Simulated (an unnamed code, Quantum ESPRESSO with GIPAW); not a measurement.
# Working through the 1H shielding tensor of KB3H8

A GIPAW calculation (PBE, plane-wave PAW, Quantum ESPRESSO with GIPAW in a patched development version; no macroscopic shape term) gives this shielding tensor, in ppm and Cartesian axes, for one H site of KB3H8 (atom 11; bound to B; site symmetry m):

```
     17.131        0.000       -0.210
      0.000       20.784        0.000
     -2.527        0.000       25.962
```

The cell is the P2_1/m form of a database entry, atoms relaxed, static and at 0 K.

**Task.** Find the isotropic shielding, the principal values, span and skew, and the reduced anisotropy and asymmetry.

1. The isotropic value is a third of the trace: (17.131 + 20.784 + 25.962) / 3 = 21.29 ppm.

2. Line positions depend to first order on the symmetric part alone, (σ + σᵀ)/2. The antisymmetric part, at most 1.16 ppm here, drops out. Less the isotropic value, the symmetric part is

```
     -4.161        0.000       -1.368
      0.000       -0.508        0.000
     -1.368        0.000        4.670
```

3. For this traceless matrix D, let p = tr(D²)/6 = 7.188 and q = det(D)/2 = 5.415. With φ = arccos(q / p^(3/2)) / 3 = 24.56°, the eigenvalues are 2√p cos(φ + 120°·m): 4.88, -0.51 and -4.37. So σ11 = 16.92, σ22 = 20.78 and σ33 = 26.17 ppm.

4. Span Ω = σ33 − σ11 = 9.25 ppm. Skew κ = 3(σ_iso − σ22)/Ω = 0.16.

5. In the Haeberlen order, zz is the value farthest from σ_iso (26.17), yy the nearest (20.78). The reduced anisotropy is σ_zz − σ_iso = 4.88 ppm and η = (σ_yy − σ_xx)/(σ_zz − σ_iso) = 0.79.

6. From the shielding alone, a static powder pattern of a rigid site is 9.25 ppm wide, with its peak 5.39 ppm from the most shielded edge; dipolar couplings among these abundant spins would blur it.

Measured cost of this study's runs, whether or not they are used above (PBE, KB3H8, 24 atoms, k-mesh 4×3×4, cutoff 55 Ry), all on 4 MPI ranks of Arm Neoverse V1, shared host:

| program | run | wall time |
| --- | --- | --- |
| Quantum ESPRESSO's pw.x | SCF | 46 s |
| Quantum ESPRESSO's gipaw.x | NMR shieldings | 9.2 min |

Each time is that of one step. Some steps read the files of earlier runs, which need not all be listed here.

[Banner, clock, file and message-heading lines were taken out of the pw.x and gipaw.x logs.]

[Logs are printed without paths, hosts, clocks, repeated set-up lines and the standing remarks that a program may print on its own settings, such as how far it seeks lower states.]

[Hosts, paths, dates, database ids (printed as entryN), source tags and the programs' standing remarks are cut or masked in the printed files.]

[This study's Quantum ESPRESSO runs used a patched development version (8.0dev).]
